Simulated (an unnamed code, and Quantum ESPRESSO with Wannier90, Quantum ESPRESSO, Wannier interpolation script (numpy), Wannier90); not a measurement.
## Hf in the unnamed code and in Quantum ESPRESSO with Wannier90

The same cell of Hf goes through two programs. Which numbers are robust?

Calculated with the unnamed code, and Quantum ESPRESSO with Wannier90; PBEsol, plane waves, spinors with spin–orbit coupling; Wannier interpolation.

## 1. The starting structure

It takes space group P6_3/mmc (No. 194, hexagonal). Conventional cell: a = 3.197 Å, b = 3.197 Å, c = 5.058 Å, α = 90.00°, β = 90.00°, γ = 120.00°. Hf has 12 Hf at 3.13 to 3.20 Å nearest.

Structure file:

```cif
data_structure
_symmetry_space_group_name_H-M 'P6_3/mmc'
_symmetry_Int_Tables_number 194
_cell_length_a 3.1967
_cell_length_b 3.1967
_cell_length_c 5.0578
_cell_angle_alpha 90.000
_cell_angle_beta 90.000
_cell_angle_gamma 120.000
_cell_volume 44.76
loop_
_atom_site_label
_atom_site_type_symbol
_atom_site_symmetry_multiplicity
_atom_site_Wyckoff_symbol
_atom_site_fract_x
_atom_site_fract_y
_atom_site_fract_z
_atom_site_occupancy
Hf1 Hf 2 c 0.33333 0.66667 0.25000 1
```

The cell is taken from the Crystallography Open Database. 

## 2. Self-consistent run, the unnamed code

Without spin–orbit coupling the spin Hall conductivity of a non-magnetic crystal vanishes, so the run uses two-component states. It also sets the energy scale for the windows of the Wannier step. A path through the zone is solved too, as a test for the model.

Contents of input.yaml:

```yaml
crystal:
  lattice:
    - [3.1967, 0.0, 0.0]
    - [-1.59835, 2.7684234083, 0.0]
    - [0.0, 0.0, 5.0578]
  atoms:
    - { symbol: Hf, position: [0.3333333333, 0.6666666667, 0.25] }
    - { symbol: Hf, position: [0.6666666667, 0.3333333333, 0.75] }
kpoints:
  mp_grid: { grid: [8, 8, 4] }
  band_path:
    path:
      - [0.0, 0.0, 0.0]
      - [0.5, 0.0, 0.0]
      - [0.3333333333, 0.3333333333, 0.0]
      - [0.0, 0.0, 0.0]
      - [0.0, 0.0, 0.5]
      - [0.5, 0.0, 0.5]
    npoints: 15
scf:
  occupations: { method: fermi_dirac, width: 0.05 }
  n_extra_bands: 30
  max_iter: 120
hamiltonian:
  xc: pbesol
magnetization:
  noncollinear: true
  spin_orbit: true
output:
  write_bands: true
  eigenvalues: true
checkpoint:
  write: ck
```

Launch:

```sh
$ dft run input.yaml --threads 2 --pin off --max-ram 6144MiB --backend cpu --events-out ev --progress --plain --runs-dir out
```

Numbers of over 12 decimals in the logs are rounded to 6 here.

The log of the run:

```text
scf.n_extra_bands = 30 over 52 filled bands (N_el = 52.0): the run solves 82 bands
Engine: dft, aarch64-unknown-linux-gnu
Pseudopotentials: kind: paw_fr
Pseudopotential: Hf, paw_fr, valence charge 26, recommended cutoff 420 eV (normal), Hf.paw#standard-fr
Functional definition: PBEsol
  exchange = pbesol_x
  correlation = pbesol_c
[...]
k-point 0: bands = [... 48 lower, 20.3263, 20.3263, 20.7081, 20.7081, 21.0889, 21.0889, 21.1250, 21.1250, ... 26 higher]
  k-point 1: bands = [... 48 lower, 19.7876, 19.7876, 20.5437, 20.5437, 20.6469, 20.6469, 20.8910, 20.8910, ... 26 higher]
  k-point 2: bands = [... 48 lower, 19.8605, 19.8605, 19.8605, 19.8605, 20.6362, 20.6362, 20.6362, 20.6362, ... 26 higher]
  k-point 29: bands = [... 48 lower, 18.6638, 18.6638, 18.8657, 18.8657, 19.3440, 19.3440, 19.5886, 19.5886, ... 26 higher]
[key lines of the parts left out:]
SCF converged after 8 iterations
Magnetization: |M| = 0.0000 μB,  M = (+0.0000, +0.0000, +0.0000) μB
Free energy (F): -31232.484599 eV
Fermi energy:    19.732498 eV
```

Elapsed: 28 s, on 2 threads of Arm Neoverse V2, shared host; peak memory 0.57 GiB; 55 s of CPU time.

This step gave:

- Fermi energy: 19.73 eV

The run, held to time reversal, converged; its Fermi energy lies at 19.73 eV on this program's zero.

## 3. The Wannier set

The dense sums are done on a tight-binding model made from this coarse mesh. The frozen window covers the Fermi energy, where the model has to be best; the outer window reaches high to give the trial orbitals states to project on.

Trial orbitals: Hf 6s, Hf 6p and Hf 5d (36 spinor functions). The windows are counted from the Fermi energy of the run before: outer to 31.3 eV above it, frozen to 3.0 eV.

input.yaml, the sections that differ from step 2:

```yaml
kpoints:
  mp_grid: { grid: [8, 8, 4] }
checkpoint:
  read: ck
output:
  wannier:
    kmesh: [5, 5, 3]
    projections:
      - { species: Hf, l: s, shell: 6 }
      - { species: Hf, l: p, shell: 6 }
      - { species: Hf, l: d, shell: 5 }
    seedname: w
    disentanglement: { window: [12.22, 51.06], frozen_window: [12.22, 22.73] }
# crystal, scf, hamiltonian, magnetization: as in step 2
```

The log of the run:

```text
Hf: the file doesn't list 6p, so it is added from the neutral free atom; the dataset's partial waves leave at most 7.4e-4 of an orbital's norm unspanned inside its sphere
[...]
Crystal: 2 atoms, lattice volume = 44.761 Å³
Basis set: ecut = 420 eV, 881 PW (Γ)
Bands: 82, of which v1, the nominal top of the filled ones, is band 52 counted from 1 (51 counted from 0)
[...]
k-point 0: bands = [... 48 lower, 20.3263, 20.3263, 20.7081, 20.7081, 21.0889, 21.0889, 21.1250, 21.1250, ... 26 higher]
  k-point 1: bands = [... 48 lower, 19.7876, 19.7876, 20.5437, 20.5437, 20.6469, 20.6469, 20.8910, 20.8910, ... 26 higher]
  k-point 2: bands = [... 48 lower, 19.8605, 19.8605, 19.8605, 19.8605, 20.6362, 20.6362, 20.6362, 20.6362, ... 26 higher]
  k-point 29: bands = [... 48 lower, 18.6638, 18.6638, 18.8657, 18.8657, 19.3440, 19.3440, 19.5886, 19.5886, ... 26 higher]
[key lines of the parts left out:]
SCF converged after 2 iterations
Magnetization: |M| = 0.0000 μB,  M = (+0.0000, +0.0000, +0.0000) μB
Free energy (F): -31232.484599 eV
Fermi energy:    19.732497 eV
```

Run time: 54 s. Hardware: 2 threads; peak memory 0.99 GiB; 1.7 min of CPU time.

The run wrote the overlaps, projections and energies for the next step.

## 4. Berry-phase sums

The spin Berry curvature peaks sharply where spin–orbit coupling splits states near the Fermi energy, so the sum is repeated on finer meshes, and a temperature smooths the occupation step.

A script picks the subspace from the projections, lowers the spread by a short descent, and takes spin and orbital operators from the orthonormalised projections. Pairs of states closer than 0.02 eV are damped in the spin and orbital sums (the key broadening serves the optics alone). Meshes are rounded to multiples of the Wannier mesh, and the results are averaged over the point group, which imposes its zeros and equalities. The tops of the windows are set anew from the energies on the Wannier mesh. 

Contents of berry.in:

```
seed = w
model = projections
fermi_energy = 19.73250
temperature = 300
threads = 2
electrons = 8
meshes = 25 25 15  50 50 30  75 75 45
reduce_mesh = true
outer_window = 12.22 50.73
frozen_window = 12.22 22.73
subspace_iterations = 15
spread_steps = 150
start = atomic
broadening = 0.2
bands_file = bands.tsv
path = 0 0 0  0.5 0 0  0.33333333 0.33333333 0  0 0 0  0 0 0.5  0.5 0 0.5
check_window = 1.5
```

Launch:

```sh
$ python berry.py berry.in
```

The log of the run:

```text
Wannier interpolation of Berry-phase quantities

 bands 110, functions 36, k-points 75 (5 5 3), neighbours 8
 states in the outer window: 60 to 64; frozen: 14 to 20
 subspace: Omega_I = 41.9787 A^2 after 15 iterations; least singular value of the projections 5.05e-02; spread descent 150 steps; share on the trial orbitals 0.9907
 total spread 54.6049 A^2
   n      centre (A)                     spread (A^2)
   1   -0.2720    2.4447    1.3393     1.5112
   2    0.2795    2.4651    1.3069     1.5160
   3    1.8728    0.3061    3.8405     1.5176
   4    1.8738    0.3170    3.8476     1.5157
   5   -0.2178    2.1109    0.5775     1.5522
   6    0.0146    2.1114    0.5217     1.5790
[...]
sums are averaged over 48 operations of the point group (24 with time reversal)
 Fermi level of the model for 8 electrons at 300 K: 19.7280 eV (-5 meV from the typed one)

 bands on the path within 1.5 eV of the Fermi level: miss against the run's own, r.m.s. 26.0 meV, largest 134 meV (1186 levels)
 model ready after 25 s

 anomalous Hall conductivity at the Fermi level (S/cm)
   mesh            T = 0: yz          zx          xy    |  T: yz          zx          xy       seconds   points summed
   25   25   15          0.0         0.0         0.0  |         0.0         0.0         0.0      12.0      9375
   50   50   30          0.0         0.0         0.0  |         0.0         0.0         0.0       8.0      6300
   75   75   45          0.0         0.0         0.0  |         0.0         0.0         0.0      20.8     16200
 mesh 25 25 15: spin Hall z:xy x:yz y:zx    -372.0     -68.2      97.4; orbital    2446.3    4543.2    4186.4; Nernst   0.000   0.000   0.000
 mesh 50 50 30: spin Hall z:xy x:yz y:zx    -366.8     -75.5     107.4; orbital    2442.3    4514.2    4184.9; Nernst   0.000   0.000   0.000
 mesh 75 75 45: spin Hall z:xy x:yz y:zx    -368.3     -71.3     106.2; orbital    2442.7    4522.3    4185.3; Nernst   0.000   0.000   0.000
 largest part removed by the averaging on the shifted mesh 25 25 15 (noise of model and mesh): ahc 13, shc 12, ohc 51

 at the Fermi level, T = 300 K: states below 8.000, density of states 1.527 /eV a cell
[...]
plasma energies xx yy zz (eV):    3.860    3.860    3.911
[...]
spin Hall conductivity ((hbar/e) S/cm); rows current, columns field
   x         0.0        0.0        0.0
             0.0        0.0      -71.3
             0.0     -106.2        0.0
   y         0.0        0.0       71.3
             0.0        0.0        0.0
           106.2        0.0        0.0
   z         0.0     -368.3        0.0
           368.3        0.0        0.0
             0.0        0.0        0.0
 orbital (atom-centred) Hall conductivity ((hbar/e) S/cm); rows current, columns field
   x         0.0        0.0        0.0
             0.0        0.0     4522.3
             0.0    -4185.3        0.0
   y         0.0        0.0    -4522.3
             0.0        0.0        0.0
          4185.3        0.0        0.0
   z         0.0     2442.7        0.0
         -2442.7        0.0        0.0
             0.0        0.0        0.0
[...]
done after 66 s
```

It took 66 s on 2 threads; peak memory 0.59 GiB.

The model follows the run's bands within 1.5 eV of the Fermi energy to 26 meV r.m.s. and 134 meV at worst, inside the 50 and 400 meV that were set as limits.

On the meshes from coarse to fine the spin Hall component z:xy at 300 K reads -372, -367 and -368 (hbar/e) S/cm. The last step changes it by under 1 %, so at the Fermi energy the sum has settled for this model.

T = 300 K, mesh [75, 75, 45]. The spin Hall conductivity by shift of the Fermi energy, zero at the neutral filling; values in (hbar/e) S/cm:

```
shift of the Fermi energy (eV)   z:xy   x:yz   y:zx
                         -1.50    839    641    575
                         -1.35   1220    695    630
                         -1.20    762    399    351
                         -1.05    548    239    206
                         -0.95    501    190    162
                         -0.80    480   34.9    125
                         -0.65   92.1    174    203
                         -0.50  -23.3    596    611
                         -0.35   -189    388    365
                         -0.20   -511    119    123
                         -0.05   -460  -22.6   96.2
                          0.00   -368  -71.3    106
                          0.05   -252   -120    132
                          0.20    196   -278    284
                          0.35    320   -342    119
                          0.50   97.4   -422   -157
                          0.65   -144   -512   -387
                          0.80   -643   -701   -578
                          0.95  -1070   -928   -730
                          1.05  -1027  -1101  -1030
                          1.20  -1110  -1139  -1187
                          1.35  -1098  -1006  -1094
                          1.50   -790   -922   -840
```

## 5. Self-consistent run, Quantum ESPRESSO

The second program starts from the same cell.

Contents of scf.in:

```
&control
  calculation = 'scf', prefix = 'w', outdir = './tmp', pseudo_dir = './pseudo'
/
&system
  ibrav = 0, nat = 2, ntyp = 1
  ecutwfc = 49
  occupations = 'smearing', smearing = 'fd', degauss = 0.003675
  nbnd = 55
  noncolin = .true., lspinorb = .true.
/
&electrons
  conv_thr = 1e-09, mixing_beta = 0.4, mixing_mode = 'plain', electron_maxstep = 100
/
CELL_PARAMETERS angstrom
 3.19670000 0.00000000 0.00000000
 -1.59835000 2.76842341 0.00000000
 0.00000000 0.00000000 5.05780000
ATOMIC_SPECIES
 Hf 1.0 Hf.upf
ATOMIC_POSITIONS crystal
 Hf 0.33333333 0.66666667 0.25000000
 Hf 0.66666667 0.33333333 0.75000000
K_POINTS automatic
 8 8 4 0 0 0
```

Launch:

```sh
$ OMP_NUM_THREADS=1 mpirun -n 2 pw.x -nk 2 -in scf.in > scf.out
```

The log of the run:

```text
[excerpt: banner, timings and solver notes left out]
Program PWSCF v.7.5 starts
     bravais-lattice index     =            0
     lattice parameter (alat)  =       6.0409  a.u.
     unit-cell volume          =     302.0596 (a.u.)^3
     number of atoms/cell      =            2
     number of atomic types    =            1
     number of electrons       =        24.00
     number of Kohn-Sham states=           55
[...]
Called by electrons:
     Called by c_bands:
     Called by *egterg:
     Called by h_psi:
     General routines
     Parallel routines
=------------------------------------------------------------------------------=
   JOB DONE.
=------------------------------------------------------------------------------=
=------------------------------------------------------------------------------=
   JOB DONE.
=------------------------------------------------------------------------------=
[key lines of the parts left out:]
!    total energy              =    -226.01215578 Ry
the Fermi energy is    14.4540 ev
convergence has been achieved in   8 iterations
```

Read from the output:

```yaml
fermi_energy: 14.45 eV
```

The run, held to time reversal, converged; its Fermi energy lies at 14.45 eV on this program's zero.

## 6. Non-self-consistent run

This interface needs every point of a uniform mesh, without symmetry, and many empty states for the outer window.

Contents of nscf.in:

```
&control
  calculation = 'nscf', prefix = 'w', outdir = './tmp', pseudo_dir = './pseudo', verbosity = 'low'
/
&system
  ibrav = 0, nat = 2, ntyp = 1
  ecutwfc = 49
  occupations = 'smearing', smearing = 'fd', degauss = 0.003675
  nbnd = 90
  noncolin = .true., lspinorb = .true.
  nosym = .true., noinv = .true.
/
&electrons
  conv_thr = 1e-09, mixing_beta = 0.4, mixing_mode = 'plain', electron_maxstep = 100, diago_full_acc = .true.
/
CELL_PARAMETERS angstrom
 3.19670000 0.00000000 0.00000000
 -1.59835000 2.76842341 0.00000000
 0.00000000 0.00000000 5.05780000
ATOMIC_SPECIES
 Hf 1.0 Hf.upf
ATOMIC_POSITIONS crystal
 Hf 0.33333333 0.66666667 0.25000000
 Hf 0.66666667 0.33333333 0.75000000
K_POINTS crystal
75
 0.0000000000 0.0000000000 0.0000000000 0.01333333
 0.0000000000 0.0000000000 0.3333333333 0.01333333
 0.0000000000 0.0000000000 0.6666666667 0.01333333
 ... (the rest of the uniform mesh)
```

Launch:

```sh
$ OMP_NUM_THREADS=1 mpirun -n 2 pw.x -nk 2 -in nscf.in > nscf.out
```

The log of the run:

```text
[excerpt: banner, timings and solver notes left out]
[banner, memory and clock lines left out]
     bravais-lattice index     =            0
     lattice parameter (alat)  =       6.0409  a.u.
     unit-cell volume          =     302.0596 (a.u.)^3
     number of atoms/cell      =            2
     number of atomic types    =            1
     number of electrons       =        24.00
     number of Kohn-Sham states=           90
     kinetic-energy cutoff     =      49.0000  Ry
     charge density cutoff     =     196.0000  Ry
[...]
34.5863  34.5863  34.7777  34.7777  36.9858  36.9858  37.6589  37.6589
    38.3680  38.3680  38.7894  38.7894  40.6853  40.6853  41.4761  41.4761
    42.1855  42.1855  43.9394  43.9394  44.1040  44.1040  44.9490  44.9490
    45.8628  45.8628  47.4838  47.4838  49.5587  49.5587  49.7252  49.7252
    51.1723  51.1723
     the Fermi energy is    14.3889 ev
     (compare with:    14.4540 eV, computed in scf)
     XML data file, pseudopotentials, collected wavefunctions
```

## 7. The interface to Wannier90

Overlaps between neighbouring points give spreads and the position operator; the spin matrices serve the spin current.

Contents of pw2wan.in:

```
&inputpp
  outdir = './tmp', prefix = 'w', seedname = 'w'
  write_mmn = .true., write_amn = .true., write_spn = .true., spn_formatted = .true.
/
```

Launch:

```sh
$ OMP_NUM_THREADS=1 mpirun -n 2 pw2wannier90.x -in pw2wan.in > pw2wannier90.out
```

The log of the run:

```text
[excerpt: banner, timings and solver notes left out]
[banner, memory and clock lines left out]
     Reading nscf_save data
     ./tmp/w.save/
     IMPORTANT: XC functional enforced from input :
     Exchange-correlation= PBESOL
                           (   1   4  10   8   0   0   0)
     Any further DFT definition will be discarded
     Please, verify this is what you really want
     Reading collected, re-writing distributed wavefunctions
      Spin CASE ( non-collinear )
  Wannier mode is: standalone
  -----------------
  *** Reading nnkp
  -----------------
[...]
-0.000005    0.577353    0.395549  1  1  1    1.000000
[... cut ...]
  *** Compute  A projections
  Number of local k points =       75
  AMN calculated
  ---------------
  *** Compute  M
  ---------------
  Number of local k points =       75
  MMN calculated
  ------------------
  *** Compute  Spin
  ------------------
  Number of local k points =       75
  SPIN calculated
  *** Orbital terms are not computed
  *** SHC terms are not computed
  ----------------
  *** Write bands
  ----------------
  *** Plot info is not printed
  *** Parity info is not printed
  ------------
  *** Stop pp
  ------------
     Internal routines:
     Internal routines:
```

## 8. Wannier90

The subspace is chosen for smoothness across the zone with the frozen states kept; with no localisation steps the functions are the projections of the trial orbitals on that subspace.

Contents of w.win:

```
num_wann = 36
num_bands = 74
exclude_bands = 1-16
dis_win_max = 49.23
dis_froz_max = 17.45
dis_num_iter = 100
dis_conv_tol = 1e-7
dis_mix_ratio = 0.8
num_iter = 0
conv_tol = 1e-6
conv_window = 4
num_print_cycles = 50
guiding_centres = true
spinors = true
spn_formatted = true
write_u_matrices = true
begin projections
f=0.333333,0.666667,0.250000:s;p;d
f=0.666667,0.333333,0.750000:s;p;d
end projections
begin unit_cell_cart
ang
 3.19670000 0.00000000 0.00000000
 -1.59835000 2.76842341 0.00000000
 0.00000000 0.00000000 5.05780000
end unit_cell_cart
begin atoms_frac
Hf 0.33333333 0.66666667 0.25000000
Hf 0.66666667 0.33333333 0.75000000
end atoms_frac
mp_grid = 5 5 3
begin kpoints
 0.0000000000 0.0000000000 0.0000000000
 0.0000000000 0.0000000000 0.3333333333
 0.0000000000 0.0000000000 0.6666666667
 ... (the rest of the uniform mesh)
end kpoints
```

Launch:

```sh
$ OMP_NUM_THREADS=1 mpirun -n 2 wannier90.x w > wannier90.out
```

The log of the run:

```text
[excerpt: banners, tables of k-points and intermediate centres left out]
                                    SYSTEM
                                    ------
                              Lattice Vectors (Ang)
                    a_1     3.196700   0.000000   0.000000
                    a_2    -1.598350   2.768423   0.000000
                    a_3     0.000000   0.000000   5.057800
                   Unit Cell Volume:      44.76062  (Ang^3)
                        Reciprocal-Space Vectors (Ang^-1)
                    b_1     1.965522   1.134795  -0.000000
[...]
 All done: wannier90 exiting
```

Wannier90's subspace iteration was stopped at its cap, which is common practice; the check of the interpolation is the first test of the model.

Numbers from this step:

| Property | Result |
| --- | --- |
| gauge-invariant spread | 40.00 Å² |
| diagonal spread | 0.03307 Å² |
| off-diagonal spread | 27.69 Å² |
| total spread | 67.73 Å² |

Interpolated by postw90 (geninterp) along a path through the zone, the model misses the run's bands near the Fermi energy by 28 meV r.m.s. (105 meV at most).

[end of part 1 of 2]

[Logs and program files are shortened in this print: banners, set-up blocks, solver, clock and traceback lines can be left out without a mark of their own.]

[Logs are printed without paths, hosts, clocks, repeated set-up lines and the standing remarks that a program may print on its own settings, such as how far it seeks lower states.]

[Hosts, paths, dates, database ids (printed as entryN), source tags and the programs' standing remarks are cut or masked in the printed files.]

[Where a cell is said to come from a database of computed structures, the database is the Materials Project.]

[Lattice constants of own cells that a recipe calls measured were typed without a cited source.]
